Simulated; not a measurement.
# ZnO (P6_3mc): the host for defect calculations

Aim: the runs on the perfect crystal ZnO (P6_3mc) that a defect calculation needs first.

Calculated with an electronic-structure code; plane-wave PAW DFT, r2SCAN; relaxation of the host's cell and atoms; PAW set soft_1, in the first sound run; inputs show where later runs differ.

Most raw output is cut from this account.

## 1. Set-up

The structure is hexagonal, space group P6_3mc (No. 186). The conventional cell has a = 3.237 Å, b = 3.237 Å, c = 5.222 Å, α = 90.00°, β = 90.00°, γ = 120.00°. Nearest to Zn lie 4 O at 1.97 to 1.98 Å. Nearest to O lie 4 Zn at 1.97 to 1.98 Å. Farther neighbours and most contacts between anions are not listed.

## 2. Host cell relaxation

Lattice and positions are set free, within the symmetry that the program keeps.

File cell/input.yaml:

```yaml
crystal:
  lattice:
    - [3.237351, 0.0, 0.0]
    - [-1.6186755, 2.8036282, 0.0]
    - [0.0, 0.0, 5.2220613]
  atoms:
    - { symbol: Zn, position: [0.66666667, 0.33333333, 0.5005917] }
    - { symbol: Zn, position: [0.33333333, 0.66666667, 0.0005917] }
    - { symbol: O, position: [0.66666667, 0.33333333, 0.8797183] }
    - { symbol: O, position: [0.33333333, 0.66666667, 0.3797183] }
basis:
  ecutwfc: 500
  xc_grid: 2
hamiltonian:
  xc: r2scan
  pseudopotentials: { kind: paw, paw: { folder: soft_1 } }
kpoints:
  mp_grid: { grid: [10, 10, 6] }
scf:
  occupations: { method: fixed }
  max_iter: 100
relax:
  f_tol: 0.005
  max_steps: 60
  cell: {}
output:
  forces: true
  stress: true
checkpoint:
  write: "../cell.run"
  compress: false
  write_wavefunctions: false
  write_every: 100000
```

Command:

```console
$ dft run input.yaml --threads 32 --pin off --max-ram 84787MiB --backend cuda --events-out ev --progress --plain --runs-dir out --max-vram 78GiB
```

Run time: 3.1 s. Hardware: 1 × NVIDIA GB200 with 32 threads of Arm Neoverse V2, shared host; peak memory 1 GiB; 8.1 s of CPU time.

Step by step:

```tsv
step	energy less that of the first step (eV)	largest force component (eV/Å)	pressure (GPa)	volume (Å³)
1	0.0000	0.0061	-0.50	47.40
2	-0.0003	0.0062	-0.23	47.31
3	-0.0004	0.0040	0.01	47.24
4*	-0.0002	0.0041	0.01	47.24
```

Relaxation steps marked * repeat the geometry before them on a plane-wave basis chosen anew for their cell, so energy and pressure can jump there.

The run keeps the 12 symmetry operations that it works with, so distortions that break them were not tested.

```tsv
conventional cell, symmetrised	before	after	change
a (Å)	3.237	3.235	-0.1 %
b (Å)	3.237	3.235	-0.1 %
c (Å)	5.222	5.212	-0.2 %
volume (Å³/atom)	11.85	11.81	-0.3 %
```

Numbers from this step:

* pressure: 0.006307 GPa

The cell shrank by 0.3 % in volume.

## 3. Dielectric tensors of the host

The response to a uniform electric field gives the electronic dielectric tensor.

This step: plane-wave PAW DFPT, PBEsol; dielectric tensors, Born charges and zone-centre modes of the host; PAW set soft_1.

File eps/input.yaml:

```yaml
crystal:
  lattice:
    - [3.2348953597, 0.0, 0.0]
    - [-1.6174476799, 2.8015015601, 0.0]
    - [0.0, 0.0, 5.2122082498]
  atoms:
    - { symbol: Zn, position: [0.6666666667, 0.3333333333, 0.5004175113] }
    - { symbol: Zn, position: [0.3333333333, 0.6666666667, 0.0004175113] }
    - { symbol: O, position: [0.6666666667, 0.3333333333, 0.8798924887] }
    - { symbol: O, position: [0.3333333333, 0.6666666667, 0.3798924887] }
basis:
  ecutwfc: 420
hamiltonian:
  xc: pbesol
  pseudopotentials: { kind: paw, paw: { folder: soft_1 }, xc_functional: pbe }
kpoints:
  mp_grid: { grid: [9, 9, 5] }
scf:
  occupations: { method: fixed }
  max_iter: 100
phonons:
  method: dfpt
  dielectric: true
  rigid_motions: translations
```

Elapsed: 11 s, on 1 × NVIDIA GB200 with 32 threads; peak memory 2.4 GiB.

Electronic dielectric tensor:

```
5.30 0.00 0.00
0.00 5.30 0.00
0.00 0.00 5.34
```

Static dielectric tensor:

```
10.11  0.00  0.00
 0.00 10.11  0.00
 0.00  0.00 10.97
```

The principal values of the electronic dielectric tensor are 5.30, 5.30 and 5.34. The principal values of the static dielectric tensor are 10.11, 10.11 and 10.97.

## 4. Defect free supercell relaxed in its symmetry

This cell, the one that will hold the defects, is built from the relaxed host. Its coarser k-points can move the atoms a little, so it is relaxed from the symmetric sites, as the reference for the test of stability.

This step: plane-wave PAW DFT, r2SCAN; relaxation of the defect-free supercell in its symmetry; PAW set soft_1.

System of this step: ZnO (P6_3mc). The cell holds 72 atoms: 36 Zn and 36 O. Cell: a = 9.705 Å, b = 9.705 Å, c = 10.424 Å, α = 90.0°, β = 90.0°, γ = 120.0°.

File pristine.symmetric/input.yaml:

```yaml
crystal:
  lattice:
    - [9.7046860791, 0.0, 0.0]
    - [-4.8523430396, 8.4045046803, 0.0]
    - [0.0, 0.0, 10.4244164997]
  atoms:
    - { symbol: Zn, position: [0.2222222222, 0.1111111111, 0.2502087556] }
    - { symbol: Zn, position: [0.1111111111, 0.2222222222, 0.0002087556] }
    - { symbol: O, position: [0.2222222222, 0.1111111111, 0.4399462444] }
    - { symbol: O, position: [0.1111111111, 0.2222222222, 0.1899462443] }
    - { symbol: Zn, position: [0.2222222222, 0.1111111111, 0.7502087556] }
    - { symbol: Zn, position: [0.1111111111, 0.2222222222, 0.5002087556] }
    - { symbol: O, position: [0.2222222222, 0.1111111111, 0.9399462444] }
    - { symbol: O, position: [0.1111111111, 0.2222222222, 0.6899462444] }
[... 60 atom lines left out ...]
    - { symbol: Zn, position: [0.8888888889, 0.7777777778, 0.7502087556] }
    - { symbol: Zn, position: [0.7777777778, 0.8888888889, 0.5002087556] }
    - { symbol: O, position: [0.8888888889, 0.7777777778, 0.9399462444] }
    - { symbol: O, position: [0.7777777778, 0.8888888889, 0.6899462444] }
basis:
  ecutwfc: 500
  xc_grid: 2
hamiltonian:
  xc: r2scan
  pseudopotentials: { kind: paw, paw: { folder: soft_1 } }
kpoints:
  mp_grid: { grid: [1, 1, 1] }
scf:
  occupations: { method: fermi_dirac, width: 0.01 }
  max_iter: 100
  lower_state_search: "off"
output:
  forces: true
relax:
  f_tol: 0.015
  max_steps: 60
  escape_saddle: false
checkpoint:
  write: "../pristine.symmetric.run"
  compress: false
  write_wavefunctions: false
  write_every: 100000
```

It took 2.1 s on 1 × NVIDIA GB200 with 32 threads; peak memory 1.2 GiB.

Hardly anything moved in the relaxation; the energy changed by under 0.2 meV an atom.

## 5. Defect free supercell relaxed from displaced atoms

This step: plane-wave PAW DFT, r2SCAN; relaxation of the defect-free supercell from random displacements, a test of the host's stability; PAW set soft_1.

pristine.rattled/input.yaml, as its differences from pristine.symmetric/input.yaml of step 4:

```diff
@@ -94,6 +94,6 @@
   f_tol: 0.015
-  max_steps: 60
-  escape_saddle: false
+  max_steps: 120
+  random_displacement: { amplitude: 0.06, seed: 7467 }
 checkpoint:
-  write: "../pristine.symmetric.run"
+  write: "../pristine.rattled.run"
   compress: false
```

Run time: 3.7 s. Hardware: 1 × NVIDIA GB200 with 32 threads; peak memory 1.2 GiB; 10 s of CPU time.

Relaxation path:

```tsv
step	energy less that of the first step (eV)	largest force component (eV/Å)
1	0.0000	1.4159
2	-0.9084	0.7554
3	-1.5318	0.0070
4	-1.5318	0.0077
```

The relaxation ends 21 meV an atom lower than the displaced start, with a largest force component of 0.0077 eV/Å.

## 6. Host on a dense mesh

This step: plane-wave PAW DFT, r2SCAN; single point of the defect-free host, a test of the k-point sampling; PAW set soft_1.

System of this step: ZnO (P6_3mc). The structure is hexagonal, space group P6_3mc (No. 186). Conventional cell: a = 3.235 Å, b = 3.235 Å, c = 5.212 Å, α = 90.00°, β = 90.00°, γ = 120.00°. Nearest to Zn lie 4 O at 1.97 to 1.98 Å. Nearest to O lie 4 Zn at 1.97 to 1.98 Å. Farther neighbours and most contacts between anions are not listed.

File dense/input.yaml:

```yaml
crystal:
  lattice:
    - [3.2348953597, 0.0, 0.0]
    - [-1.6174476799, 2.8015015601, 0.0]
    - [0.0, 0.0, 5.2122082498]
  atoms:
    - { symbol: Zn, position: [0.6666666667, 0.3333333333, 0.5004175113] }
    - { symbol: Zn, position: [0.3333333333, 0.6666666667, 0.0004175113] }
    - { symbol: O, position: [0.6666666667, 0.3333333333, 0.8798924887] }
    - { symbol: O, position: [0.3333333333, 0.6666666667, 0.3798924887] }
basis:
  ecutwfc: 500
  xc_grid: 2
hamiltonian:
  xc: r2scan
  pseudopotentials: { kind: paw, paw: { folder: soft_1 } }
kpoints:
  mp_grid: { grid: [10, 10, 6] }
scf:
  occupations: { method: fermi_dirac, width: 0.01 }
  max_iter: 100
  lower_state_search: "off"
checkpoint:
  write: "../dense.run"
  compress: false
  write_wavefunctions: false
  write_every: 100000
```

It took 1.2 s on 1 × NVIDIA GB200 with 32 threads; peak memory 0.95 GiB.

## 7. Defect free supercell at the zone centre

The supercell is run at the zone centre, to see how far that sampling misses the dense mesh.

System of this step: ZnO (P6_3mc). The cell holds 72 atoms: 36 Zn and 36 O. Cell: a = 9.705 Å, b = 9.705 Å, c = 10.424 Å, α = 90.0°, β = 90.0°, γ = 120.0°.

pristine.sampling_gamma/input.yaml, as its differences from pristine.rattled/input.yaml of step 5:

```diff
@@ -90,10 +90,4 @@
   lower_state_search: "off"
-output:
-  forces: true
-relax:
-  f_tol: 0.015
-  max_steps: 120
-  random_displacement: { amplitude: 0.06, seed: 7467 }
 checkpoint:
-  write: "../pristine.rattled.run"
+  write: "../pristine.sampling_gamma.run"
   compress: false
```

It took 1.4 s on 1 × NVIDIA GB200 with 32 threads; peak memory 1.1 GiB; 3.1 s of CPU time.

## 8. Defect free supercell at the quarter point

The supercell is run at one point off the zone centre, to see how far that sampling misses the dense mesh.

pristine.sampling_quarter/input.yaml, as its differences from pristine.sampling_gamma/input.yaml of step 7:

```diff
@@ -85,3 +85,3 @@
 kpoints:
-  mp_grid: { grid: [1, 1, 1] }
+  mp_grid: { grid: [1, 1, 1], shift: [0.25, 0.25, 0.25] }
 scf:
@@ -91,3 +91,3 @@
 checkpoint:
-  write: "../pristine.sampling_gamma.run"
+  write: "../pristine.sampling_quarter.run"
   compress: false
```

Elapsed: 1.6 s, on 1 × NVIDIA GB200 with 32 threads; peak memory 1.4 GiB.

## 9. Outcome

| Quantity | Value |
| --- | --- |
| primitive cell vectors, lengths | 3.235, 3.235, 5.212 Å |
| electronic dielectric constant | principal values (5.30, 5.30, 5.34) |
| static dielectric constant | principal values (10.11, 10.11, 10.97) |
| gap on the k-mesh of the response run (PBEsol) | 0.70 eV |
| supercell relaxed in its symmetry less the displaced and relaxed one | 0.000 eV |
| energy an atom at the zone centre alone less that on the dense mesh | 0.028 eV |
| energy an atom at one point at (¼, ¼, ¼) less that on the dense mesh | -0.008 eV |

**Reading.** Step 5: The energy fell by 1.532 eV from the randomly displaced start; the atoms end within 0.005 Å of the sites as typed, once the mean shift is taken out. The displaced cell ends within 0.01 eV of the symmetric one relaxed in its symmetry, so no lower structure shows in this supercell. The k-mesh can miss the band edges, so this gap is an upper bound at this level. All at zero temperature.

[Logs are printed without paths, hosts, clocks, repeated set-up lines and the standing remarks that a program may print on its own settings, such as how far it seeks lower states.]

[Hosts, paths, dates, database ids (printed as entryN), source tags and the programs' standing remarks are cut or masked in the printed files.]

[Runs of the host that timed out are not shown.]

[For some hosts the program warned that the k-mesh of the response run may be too coarse for force constants and the static dielectric constant; such warnings are not always shown.]

[The program warned that the k-mesh of a response run behind this text may be too coarse: force constants, and the static dielectric constant and all else formed from them, are not shown converged.]
